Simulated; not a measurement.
## BeCo (Pm-3m): vibrational entropy S against temperature, fitted and tested on a withheld row

System: BeCo (Pm-3m), 1 Be and 1 Co in the cell. Cell as run: a = 2.566, b = 2.566, c = 2.566 Å, angles 90.0, 90.0, 90.0°, 2 atoms. From the study “BeCo (Pm-3m): from the cell to its phonons”.

Method: DFT PBEsol, scalar-relativistic, plane waves, PAW; PAW set soft_1. Settings shared by all rows: cutoff 420 eV, 16×16×16 k-mesh, 4×4×4 q-mesh, Gaussian occupations, smearing width 0.15 eV, collinear spin, PAW set soft 1, starting moments 0 0.43 μB. The run is spin-polarised, with a total moment of 0.37 μB a cell (absolute 0.43). These are harmonic frequencies at zero temperature: anharmonic shifts, linewidths and thermal expansion are left out.

Harmonic thermodynamic functions per atom, from the density of states. Interpolated from a 4×4×4 q mesh.

Computed values, one withheld:

```csv
temperature (K),vibrational entropy S (J/mol-atom/K)
0,0.00
50,0.62
100,3.64
200,11.20
300,18.14
400,23.97
500,?
600,33.03
700,36.65
800,39.82
900,42.65
1000,45.20
```

Q: Fit the rows given and predict the vibrational entropy S at temperature = 500 K.

**Law.** At high temperature the harmonic entropy is S = 3R [ln(T/θ₀) + 1] + b/T², with kθ₀ the geometric mean of ħω, so S − 3R ln T is a straight line in 1/T² (3R = 24.943 J/(mol K), T in K). Only rows from 300 K up are used. In symbols, S − 3R ln T = c0 + c1 (10⁴/T²), with vibrational entropy S in J/mol-atom/K.

**Fit.** Least squares on 7 rows: the means are 0.0371096 for 10⁴/T² and -126.277 for S − 3R ln T; the sums about the means are Sxx = 0.00829651 and Sxy = 0.244087. So c1 = Sxy/Sxx = 29.4204 and c0 = -126.277 − c1 × 0.0371096 = -127.369.

```csv
temperature (K),10⁴/T²,S − 3R ln T,computed,fit,computed − fit
300,0.11111,-124.1317,18.14,18.172,-0.032
400,0.0625,-125.4775,23.97,23.917,0.053
600,0.027778,-126.5312,33.03,33.009,0.021
700,0.020408,-126.7562,36.65,36.638,0.012
800,0.015625,-126.9169,39.82,39.828,-0.008
900,0.012346,-127.0249,42.65,42.669,-0.019
1000,0.01,-127.1029,45.20,45.228,-0.028
```

The intercept is 3R (1 − ln θ₀), so θ₀ = exp(1 − c0/3R) = 449 K, or 312 cm⁻¹.

**Prediction.** At temperature = 500 K, 10⁴/T² = 0.04, the fit gives S − 3R ln T = -126.1922, so the law predicts 28.821 J/mol-atom/K. The computed value is 28.87 J/mol-atom/K, 0.049 above the prediction (0.2 % of it). The row lies between fitted rows, so this is an interpolation.

Cost of the run (DFPT phonons, PBEsol, spin-polarised, BeCo, 2 atoms, k-mesh 16×16×16, cutoff 420 eV, q-mesh 4×4×4): 4.8 min of wall time on 4 threads of Intel Xeon Platinum 8488C (Sapphire Rapids), shared host.

[Logs are printed without paths, hosts, clocks, repeated set-up lines and the standing remarks that a program may print on its own settings, such as how far it seeks lower states.]

[Hosts, paths, dates, database ids (printed as entryN), source tags and the programs' standing remarks are cut or masked in the printed files.]
